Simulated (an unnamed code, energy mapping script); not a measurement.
Entries from a set of simulations; values are calculated unless marked as measured.

```xyz
10
Lattice="0.000 -4.332 0.000 -4.332 0.000 0.000 0.000 0.000 -9.813" Properties=species:S:1:pos:R:3 pbc="T T T" subject="Spin model of EuNiGe3 from collinear orders" method="PBEsol with U = 6 eV on Eu f, ortho-atomic projectors (and 2 further levels or steps)" program="unnamed code and energy mapping script 1" settings_of_one_run="cutoff 420 eV, 10×10×5 k-mesh, Fermi-Dirac occupations, smearing width 0.1 eV, collinear spin, starting moments 7 -7 0 0 0 0 0 0 0 0 μB" notes="The program’s warnings: filled band counts differ across k points. Level: PBEsol with U = 6 eV on Eu f, ortho-atomic projectors. The state is antiferromagnetic; only a few collinear orders were tried. Couplings are for E = −Σ J e·e over ordered pairs of unit vectors. Every order is gapless on its mesh at this level. In a metal exchange reaches farther, and a short model of fixed moments is less apt. The fit is in doubt: the parallel runs differ by 2.8 meV between cells, so mesh or basis is not converged. The couplings are then rough, the small ones most of all." lowest_order_tried="compensated +− in cell B" largest_fitted_value_eu_eu_at_4p33_a="0.239 meV"
Eu   -2.166   -2.166   -4.890
Eu    0.000    0.000   -9.797
Ni   -2.166   -2.166   -1.512
Ni    0.000    0.000   -6.418
Ge    0.000   -2.166   -2.479
Ge   -2.166    0.000   -7.385
Ge   -2.166    0.000   -2.479
Ge    0.000   -2.166   -7.385
Ge   -2.166   -2.166   -8.997
Ge    0.000    0.000   -4.090
```

```xyz
10
Lattice="0.000 -4.332 0.000 -4.332 0.000 0.000 0.000 0.000 -9.813" Properties=species:S:1:pos:R:3 pbc="T T T" subject="EuNiGe3: exchange couplings from total energies" method="PBEsol (and 4 further levels or steps)" program="unnamed code and energy mapping script 1" settings_of_one_run="cutoff 420 eV, 10×10×5 k-mesh, Fermi-Dirac occupations, smearing width 0.1 eV, collinear spin, starting moments 7 -7 0 0 0 0 0 0 0 0 μB" notes="In doubt: warnings of the run leave room for a lower electronic state (unnamed code), so energies may not be the lowest and differences between runs may mislead. Level: PBEsol. The state is antiferromagnetic; only a few collinear orders were tried. Couplings are for E = −Σ J e·e over ordered pairs of unit vectors. Every order is gapless on its mesh at this level. In a metal exchange reaches farther, and a short model of fixed moments is less apt. The fit is in doubt: the parallel runs differ by 2.3 meV between cells, so mesh or basis is not converged. The couplings are then rough, the small ones most of all." lowest_order_tried="compensated +− in cell B" largest_fitted_value_eu_eu_at_4p33_a="0.627 meV"
Eu   -2.166   -2.166   -4.890
Eu    0.000    0.000   -9.797
Ni   -2.166   -2.166   -1.512
Ni    0.000    0.000   -6.418
Ge    0.000   -2.166   -2.479
Ge   -2.166    0.000   -7.385
Ge   -2.166    0.000   -2.479
Ge    0.000   -2.166   -7.385
Ge   -2.166   -2.166   -8.997
Ge    0.000    0.000   -4.090
```

```xyz
10
Lattice="0.000 -4.332 0.000 -4.332 0.000 0.000 0.000 0.000 -9.813" Properties=species:S:1:pos:R:3 pbc="T T T" subject="EuNiGe3: J from the energies of magnetic orders" method="PBE with U = 6 eV on Eu f, ortho-atomic projectors (and 4 further levels or steps)" program="unnamed code and energy mapping script 1" settings_of_one_run="cutoff 420 eV, 10×10×5 k-mesh, Fermi-Dirac occupations, smearing width 0.1 eV, collinear spin, starting moments 7 -7 0 0 0 0 0 0 0 0 μB" notes="The program’s warnings: filled band counts differ across k points. Level: PBE with U = 6 eV on Eu f, ortho-atomic projectors. The state is antiferromagnetic; only a few collinear orders were tried. Couplings are for E = −Σ J e·e over ordered pairs of unit vectors. Every order is gapless on its mesh at this level. In a metal exchange reaches farther, and a short model of fixed moments is less apt. The fit is in doubt: the parallel runs differ by 2.9 meV between cells, so mesh or basis is not converged. The couplings are then rough, the small ones most of all." lowest_order_tried="compensated +− in cell B" largest_fitted_value_eu_eu_at_4p33_a="0.232 meV"
Eu   -2.166   -2.166   -4.890
Eu    0.000    0.000   -9.797
Ni   -2.166   -2.166   -1.512
Ni    0.000    0.000   -6.418
Ge    0.000   -2.166   -2.479
Ge   -2.166    0.000   -7.385
Ge   -2.166    0.000   -2.479
Ge    0.000   -2.166   -7.385
Ge   -2.166   -2.166   -8.997
Ge    0.000    0.000   -4.090
```

Measured cost of this study's runs, whether or not they are used above (unnamed code, EuNiGe3, cutoff 420 eV), all on 1 × NVIDIA GB200 (shared by up to 2 runs) with 8 threads of Arm Neoverse V2, shared host:

| run | level | atoms | k-mesh | runs | wall time |
| --- | --- | --- | --- | --- | --- |
| SCF and linear-response U | PBEsol+U, spin-polarised | 10 | 8×8×8 | 1 | 8.7 min |
| SCF | PBEsol+U, spin-polarised | 10 | 10×10×5 to 11×11×11 | 6 | 3.1 to 27 s each |
| SCF | PBEsol+U, spin-polarised | 15 | 9×9×9 to 11×11×11 | 4 | 16 to 53 s each |
| SCF | PBEsol, spin-polarised | 10 | 10×10×5 to 11×11×11 | 6 | 5.3 to 37 s each |
| SCF | PBEsol, spin-polarised | 15 | 9×9×9 to 11×11×11 | 4 | 23 to 70 s each |
| SCF | PBE+U, spin-polarised | 10 | 10×10×5 to 11×11×11 | 6 | 2.8 to 27 s each |
| SCF | PBE+U, spin-polarised | 15 | 9×9×9 to 11×11×11 | 4 | 14 to 52 s each |

[Logs and program files are shortened in this print: banners, set-up blocks, solver, clock and traceback lines can be left out without a mark of their own.]

[Logs are printed without paths, hosts, clocks, repeated set-up lines and the standing remarks that a program may print on its own settings, such as how far it seeks lower states.]

[Hosts, paths, dates, database ids (printed as entryN), source tags and the programs' standing remarks are cut or masked in the printed files.]

[Where a cell is said to come from a database of computed structures, the database is the Materials Project.]
